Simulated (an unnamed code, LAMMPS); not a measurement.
# Charge trapping in glassy 46SiO2-16Al2O3-16BaO-16Li2O-5Sc2O3 (mol %) (121 atoms)

Aim: add and remove one electron in glassy 46SiO2-16Al2O3-16BaO-16Li2O-5Sc2O3 (mol %) (121 atoms), with atoms held and relaxed, and read trapping energy and localisation.

Method: Kohn-Sham DFT, PBE, PAW (set soft_2), plane waves, in the unnamed code.

## (1) Starting point

The cell holds 121 atoms: 17 Si, 12 Al, 6 Ba, 12 Li, 4 Sc and 70 O. Cell: a = 11.615 Å, b = 11.615 Å, c = 11.615 Å, α = 90.0°, β = 90.0°, γ = 90.0°. 121 atoms (17 Si, 12 Al, 6 Ba, 12 Li, 4 Sc, 70 O) placed at random at 3.16 g/cm³, melted at 4000 K for 10 ps at fixed volume with the Morse and Coulomb pair potential with partial charges (Pedone, Malavasi, Menziani, Cormack and Segre, J. Phys. Chem. B 110, 11780 (2006)). Quenched from 4000 K to 300 K at 30 K/ps and fixed volume, held 10 ps at zero pressure, then minimised at fixed cell.

Limits known from the start: The quench rate of 30 K/ps is orders of magnitude faster than experiment, which tends to freeze in extra defects. The network of bonds at the start is that of the classical potential that made the cell, and needn't be the one that DFT or experiment would give. The Brillouin zone is sampled at Γ only, in a cell whose shortest periodic width is 12 Å. No spin–orbit coupling is included, so levels derived from the heavy atoms are approximate.

## (2) Single point at the start

The forces at the start show how far the geometry lies from a minimum of this functional.

input.yaml reads:

```yaml
crystal:
  lattice:
    - [11.6149, 0.0, 0.0]
    - [0.0, 11.6149, 0.0]
    - [0.0, 0.0, 11.6149]
  atoms:
    - { symbol: Si, position: [0.38133, 0.0286, 0.21846] }
    - { symbol: Si, position: [0.18301, 0.64149, 0.43452] }
    - { symbol: Si, position: [0.95824, 0.77353, 0.74652] }
    - { symbol: Si, position: [0.72792, 0.02769, 0.25334] }
    - { symbol: Si, position: [0.58712, 0.00646, 0.03965] }
    - { symbol: Si, position: [0.81653, 0.63673, 0.2777] }
    - { symbol: Si, position: [0.79005, 0.42977, 0.66992] }
    - { symbol: Si, position: [0.87024, 0.76476, 0.49976] }
    - { symbol: Si, position: [0.09057, 0.41737, 0.01076] }
    - { symbol: Si, position: [0.36536, 0.53017, 0.73988] }
    - { symbol: Si, position: [0.64524, 0.84521, 0.62392] }
    - { symbol: Si, position: [0.05193, 0.47737, 0.61027] }
    - { symbol: Si, position: [0.48501, 0.13994, 0.82628] }
    - { symbol: Si, position: [0.62001, 0.40856, 0.45538] }
    - { symbol: Si, position: [0.2981, 0.00868, 0.67709] }
    - { symbol: Si, position: [0.1613, 0.64357, 0.88161] }
    - { symbol: Si, position: [0.72086, 0.22863, 0.83298] }
    - { symbol: Al, position: [0.6322, 0.61822, 0.77537] }
    - { symbol: Al, position: [0.43626, 0.38999, 0.15673] }
    - { symbol: Al, position: [0.58085, 0.59396, 0.15895] }
    - { symbol: Al, position: [0.56062, 0.21042, 0.30713] }
    - { symbol: Al, position: [0.013, 0.78797, 0.28121] }
    - { symbol: Al, position: [0.55077, 0.7766, 0.97519] }
    - { symbol: Al, position: [0.02269, 0.25627, 0.4586] }
    - { symbol: Al, position: [0.29146, 0.86717, 0.89374] }
    - { symbol: Al, position: [0.83076, 0.38095, 0.28029] }
    - { symbol: Al, position: [0.43424, 0.57692, 0.36842] }
    - { symbol: Al, position: [0.67459, 0.33359, 0.08874] }
    - { symbol: Al, position: [0.33301, 0.35004, 0.90358] }
    - { symbol: Ba, position: [0.03862, 0.245, 0.77819] }
    - { symbol: Ba, position: [0.12428, 0.99238, 0.40639] }
    - { symbol: Ba, position: [0.2819, 0.70698, 0.1624] }
    [... 83 atom lines left out ...]
    - { symbol: O, position: [0.18422, 0.08185, 0.69942] }
    - { symbol: O, position: [0.69739, 0.40619, 0.56922] }
    - { symbol: O, position: [0.55569, 0.29198, 0.17671] }
    - { symbol: O, position: [0.04735, 0.1617, 0.11428] }
    - { symbol: O, position: [0.47133, 0.98832, 0.11589] }
    - { symbol: O, position: [0.65259, 0.89179, 0.99474] }
kpoints:
  mp_grid: { grid: [1, 1, 1] }
hamiltonian:
  xc: pbe
scf:
  occupations: { method: fixed }
output:
  forces: true
```

On the command line:

```sh
$ dft run input.yaml --threads 4 --pin off --max-ram 8192MiB --backend cpu --events-out ev --progress --plain --runs-dir out
```

Numbers of over 12 decimals in the logs are rounded to 6 here.

The log of the run:

```text
[...]
Pseudopotentials: kind: paw
Pseudopotential: Si, paw, valence charge 4, recommended cutoff 420 eV (normal), Si.paw
Pseudopotential: Al, paw, valence charge 3, recommended cutoff 420 eV (normal), Al.paw
Pseudopotential: Ba, paw, valence charge 10, recommended cutoff 420 eV (normal), Ba.paw
Pseudopotential: Li, paw, valence charge 3, recommended cutoff 420 eV (normal), Li.paw
Pseudopotential: Sc, paw, valence charge 11, recommended cutoff 420 eV (normal), Sc.paw
Pseudopotential: O, paw, valence charge 6, recommended cutoff 420 eV (normal), O.paw
[... 5 lines on functional and potentials left out ...]
Crystal: 121 atoms, lattice volume = 1566.919 Å³
Basis set: ecut = 420 eV, 30647 PW (Γ), exchange–correlation on 160×160×160 points (8 copies of the dense FFT grid, shifted against one another)
Bands: 453, of which v1, the nominal top of the filled ones, is band 332 counted from 1 (331 counted from 0)
Symmetry: 1 space group operations
Space group: P1 (ITA 1), of the structure as read, at distance tolerance 1.2e-4 Å
k-points: 1
[... 13 lines on functional and potentials left out ...]
Initial density: superposition of atomic densities (neutral atoms: chi_scale 0, normalization atom), corrected by the library's trained network
Initial wavefunctions: pseudopotential atomic-orbital guess
[...]
SCF iter   1: F=—  HF=-103833.837402 eV  |F-HF|=—  |Δ(HF+E_count)|=         —  Δρ=2.03e-3  dr2=7.46e-2  ethr=1.77e-3  ⟨swp⟩=5.0  Hψ=1527  notcnv=0  defer=118
preconditioner: auto → Resta (q_TF=auto, 2.365 Å⁻¹)  ε∞=3.5  [insulator: Δε(μ)=3.600 eV  Ē_g=14.611 eV  n_scr=364 (ndim 8)  ℏωp=22.9 eV  f_vac=0.076  ε∞_Penn≈3.5]
SCF iter   2: F=—  HF=-103833.834189 eV  |F-HF|=—  |Δ(HF+E_count)|=   3.21e-3  Δρ=1.10e-3  dr2=1.74e-2  ethr=1.12e-5  ⟨swp⟩=3.0  Hψ=699  notcnv=0  defer=119
SCF iter   3: F=—  HF=-103833.837717 eV  |F-HF|=—  |Δ(HF+E_count)|=   3.53e-3  Δρ=4.88e-4  dr2=5.32e-3  ethr=2.62e-6  ⟨swp⟩=2.0  Hψ=575  notcnv=0  defer=101
automatic band count: iteration 3 solves 435 bands in place of 453: the levels show a gap, and the empty bands left out lie too high to hold charge; the band table lists the bands solved (type scf.n_extra_bands for more)
SCF iter   4: F=—  HF=-103833.839124 eV  |F-HF|=—  |Δ(HF+E_count)|=   1.41e-3  Δρ=2.29e-4  dr2=9.04e-4  ethr=8.01e-7  ⟨swp⟩=2.0  Hψ=647  notcnv=0  defer=101
SCF iter   5: F=—  HF=-103833.839085 eV  |F-HF|=—  |Δ(HF+E_count)|=   3.85e-5  Δρ=1.18e-4  dr2=2.26e-4  ethr=1.36e-7  ⟨swp⟩=2.0  Hψ=668  notcnv=0  defer=99
[...]
SCF iter   9: F=—  HF=-103833.838363 eV  |F-HF|=—  |Δ(HF+E_count)|=   7.19e-7  Δρ=4.56e-6  dr2=3.11e-7  ethr=1.37e-10  ⟨swp⟩=2.0  Hψ=670  notcnv=0  defer=97
SCF iter  10: F=-103833.838363 eV  HF=-103833.838363 eV  |F-HF|=1.46e-8  |Δ(HF+E_count)|=   6.64e-8  Δρ=1.43e-6  dr2=3.47e-8  ethr=1.51e-11  ⟨swp⟩=2.0  Hψ=1350  notcnv=0
SCF 1 converged in 10 iterations: F = -103833.838363 eV  dr2 = 3.47e-8
[...]
SCF converged after 10 iterations
Free energy (F): -103833.838363 eV
Harris-Foulkes:  -103833.838363 eV  (|F-HF|=1.46e-8)
Internal energy: -103833.838363 eV  (E = F + TS)
E sigma→0 (E₀):  -103833.838363 eV
Fermi energy:    5.094428 eV
--- Per-component energies (eV) ---
[...]
Σ components = -103833.838363   (vs F -103833.838363, Δ=0.00e0)
--- Forces (eV/Å), atoms counted from 1 ---
  atom   1  Si     1.67553272     0.98270579    -0.86372737
  atom   2  Si    -0.36784002     0.34885387    -0.26436652
  atom   3  Si     0.03650221     0.88056305    -0.46921749
  atom   4  Si    -1.64718065    -1.30809383    -0.56916368
[...]
atom 121  O      0.98867960    -0.94653255    -0.44387367
  max |Σ_I F_I| component: 1.57e-4 eV/Å
```

The job ended after 18 s (4 threads of Intel Xeon Platinum 8488C (Sapphire Rapids), shared host; peak memory 2.2 GiB).

In the SCF lines HF is the Harris–Foulkes energy and dr2 the Hartree energy of the density residual, in eV; the loop may stop once dr2 is under the threshold and the program's other checks hold. Hψ counts applications of the Hamiltonian.

The r.m.s. force at the start is 0.80 eV/Å.

## (3) Relaxation

With the cell held, the atoms are moved downhill towards a nearby minimum.

input.yaml reads:

```yaml
crystal:
  lattice:
    - [11.6149, 0.0, 0.0]
    - [0.0, 11.6149, 0.0]
    - [0.0, 0.0, 11.6149]
  atoms:
    [... the 121 atom lines of step 2 ...]
kpoints:
  mp_grid: { grid: [1, 1, 1] }
hamiltonian:
  xc: pbe
scf:
  occupations: { method: fixed }
output:
  forces: true
relax:
  f_tol: 0.05
  max_steps: 120
```

The log of the run:

```text
[...]
Crystal: 121 atoms, lattice volume = 1566.919 Å³
Basis set: ecut = 420 eV, 30647 PW (Γ), exchange–correlation on 160×160×160 points (8 copies of the dense FFT grid, shifted against one another)
Bands: 453, of which v1, the nominal top of the filled ones, is band 332 counted from 1 (331 counted from 0)
Symmetry: 1 space group operations
[...]
k-points: 1
[...]
SCF iter   1: F=—  HF=-103833.837402 eV  |F-HF|=—  |Δ(HF+E_count)|=         —  Δρ=2.03e-3  dr2=7.46e-2  ethr=1.77e-3  ⟨swp⟩=5.0  Hψ=1527  notcnv=0  defer=118
[...]
SCF iter   6: F=-103833.838353 eV  HF=-103833.838350 eV  |F-HF|=2.82e-6  |Δ(HF+E_count)|=   1.70e-5  Δρ=4.06e-5  dr2=2.96e-5  ethr=9.41e-9  ⟨swp⟩=2.0  Hψ=1338  notcnv=0
SCF 1 converged in 6 iterations: F = -103833.838353 eV  dr2 = 2.96e-5
[...]
relax step   1: F+E_penalty+E_count = -103833.83835306 eV  Δ(F+E_penalty+E_count) = +0.000e0 eV  max|allowed force component| = 2.750e0 eV/Å  Δτ_max = 0.0000 Å  (6 SCF iters, dr2 threshold 6.25e-5 eV, accepted)
[... from here on, the SCF cycles and remarks between the steps are left out ...]
relax step   2: F+E_penalty+E_count = -103836.56936495 eV  Δ(F+E_penalty+E_count) = -2.731e0 eV  max|allowed force component| = 1.437e0 eV/Å  Δτ_max = 0.1969 Å  (6 SCF iters, dr2 threshold 1.00e-4 eV, accepted)
relax step   3: F+E_penalty+E_count = -103838.40691213 eV  Δ(F+E_penalty+E_count) = -1.838e0 eV  max|allowed force component| = 6.552e-1 eV/Å  Δτ_max = 0.1952 Å  (7 SCF iters, dr2 threshold 1.00e-4 eV, accepted)
relax step   4: F+E_penalty+E_count = -103838.66909838 eV  Δ(F+E_penalty+E_count) = -2.622e-1 eV  max|allowed force component| = 4.365e-1 eV/Å  Δτ_max = 0.1396 Å  (7 SCF iters, dr2 threshold 8.93e-5 eV, accepted)
relax step   5: F+E_penalty+E_count = -103838.89801712 eV  Δ(F+E_penalty+E_count) = -2.289e-1 eV  max|allowed force component| = 4.894e-1 eV/Å  Δτ_max = 0.2000 Å  (7 SCF iters, dr2 threshold 3.96e-5 eV, accepted)
relax step   6: F+E_penalty+E_count = -103838.95565980 eV  Δ(F+E_penalty+E_count) = -5.764e-2 eV  max|allowed force component| = 9.062e-1 eV/Å  Δτ_max = 0.2000 Å  (7 SCF iters, dr2 threshold 1.00e-4 eV, accepted)
relax step   7: F+E_penalty+E_count = -103838.93926326 eV  Δ(F+E_penalty+E_count) = +1.640e-2 eV  max|allowed force component| = 5.952e-1 eV/Å  Δτ_max = 0.1387 Å  (7 SCF iters, dr2 threshold 1.00e-4 eV, rejected (line search))
relax step   8: F+E_penalty+E_count = -103839.06788871 eV  Δ(F+E_penalty+E_count) = -1.122e-1 eV  max|allowed force component| = 1.560e-1 eV/Å  Δτ_max = 0.0688 Å  (10 SCF iters, accepted)
relax step   9: F+E_penalty+E_count = -103839.07837592 eV  Δ(F+E_penalty+E_count) = -1.049e-2 eV  max|allowed force component| = 2.422e-1 eV/Å  Δτ_max = 0.1000 Å  (9 SCF iters, accepted)
relax step  10: F+E_penalty+E_count = -103839.09045386 eV  Δ(F+E_penalty+E_count) = -1.208e-2 eV  max|allowed force component| = 7.382e-2 eV/Å  Δτ_max = 0.0634 Å  (6 SCF iters, dr2 threshold 3.67e-6 eV, accepted)
relax step  11: F+E_penalty+E_count = -103839.09305377 eV  Δ(F+E_penalty+E_count) = -2.600e-3 eV  max|allowed force component| = 6.561e-2 eV/Å  Δτ_max = 0.0160 Å  (8 SCF iters, accepted)
relax step  12: F+E_penalty+E_count = -103839.09808092 eV  Δ(F+E_penalty+E_count) = -5.027e-3 eV  max|allowed force component| = 5.330e-2 eV/Å  Δτ_max = 0.0319 Å  (9 SCF iters, accepted)
relax step  13: F+E_penalty+E_count = -103839.10199882 eV  Δ(F+E_penalty+E_count) = -3.918e-3 eV  max|allowed force component| = 5.466e-2 eV/Å  Δτ_max = 0.0410 Å  (9 SCF iters, accepted)
relax step  14: F+E_penalty+E_count = -103839.10452112 eV  Δ(F+E_penalty+E_count) = -2.522e-3 eV  max|allowed force component| = 5.550e-2 eV/Å  Δτ_max = 0.0344 Å  (9 SCF iters, accepted)
relax step  15: F+E_penalty+E_count = -103839.10679989 eV  Δ(F+E_penalty+E_count) = -2.279e-3 eV  max|allowed force component| = 5.619e-2 eV/Å  Δτ_max = 0.0259 Å  (6 SCF iters, dr2 threshold 3.08e-6 eV, accepted)
relax step  16: F+E_penalty+E_count = -103839.10781748 eV  Δ(F+E_penalty+E_count) = -1.018e-3 eV  max|allowed force component| = 6.565e-2 eV/Å  Δτ_max = 0.0574 Å  (7 SCF iters, dr2 threshold 3.16e-6 eV, accepted)
relax step  17: F+E_penalty+E_count = -103839.11315220 eV  Δ(F+E_penalty+E_count) = -5.335e-3 eV  max|allowed force component| = 4.050e-2 eV/Å  Δτ_max = 0.0271 Å  (6 SCF iters, dr2 threshold 4.31e-6 eV, accepted)
relax step  18: F+E_penalty+E_count = -103839.11315264 eV  Δ(F+E_penalty+E_count) = -4.472e-7 eV  max|allowed force component| = 4.049e-2 eV/Å  Δτ_max = 0.0000 Å  (4 SCF iters, accepted)
SCF converged after 4 iterations
Free energy (F): -103839.113153 eV
[...]
Internal energy: -103839.113153 eV  (E = F + TS)
E sigma→0 (E₀):  -103839.113153 eV
Fermi energy:    4.669437 eV
[...]
Σ components = -103839.113153   (vs F -103839.113153, Δ=0.00e0)
--- Forces (eV/Å), atoms counted from 1 ---
  atom   1  Si    -0.03209173    -0.02066955    -0.04048862
  atom   2  Si     0.02292509     0.00434575     0.01255160
  atom   3  Si     0.00503924     0.01359724    -0.00339252
  atom   4  Si     0.00260621     0.02224130     0.00811609
[...]
atom 121  O     -0.00549425    -0.00187240     0.00420387
  max |Σ_I F_I| component: 9.19e-5 eV/Å
--- Relaxed structure (18 steps of the walk, 17 accepted, 0 SCFs on fresh bases) ---
  F+E_penalty+E_count = -103839.11315264 eV   max|allowed force component| = 4.049e-2 eV/Å
  atoms:
    - { symbol: Si, position: [0.378206, 0.031106, 0.220381] }
    - { symbol: Si, position: [0.184631, 0.642678, 0.432288] }
    - { symbol: Si, position: [0.965448, 0.778310, 0.748346] }
    - { symbol: Si, position: [0.714571, 0.023711, 0.251361] }
[...]
- { symbol: O, position: [0.654074, 0.889534, 1.008680] }
```

The job ended after 2.8 min (4 threads; peak memory 2.2 GiB).

The relaxation converged after 18 steps, 5.27 eV below its start, with a largest force component of 0.040 eV/Å.

[end of part 1 of 4]

[Logs are printed without paths, hosts, clocks, repeated set-up lines and the standing remarks that a program may print on its own settings, such as how far it seeks lower states.]

[Hosts, paths, dates, database ids (printed as entryN), source tags and the programs' standing remarks are cut or masked in the printed files.]
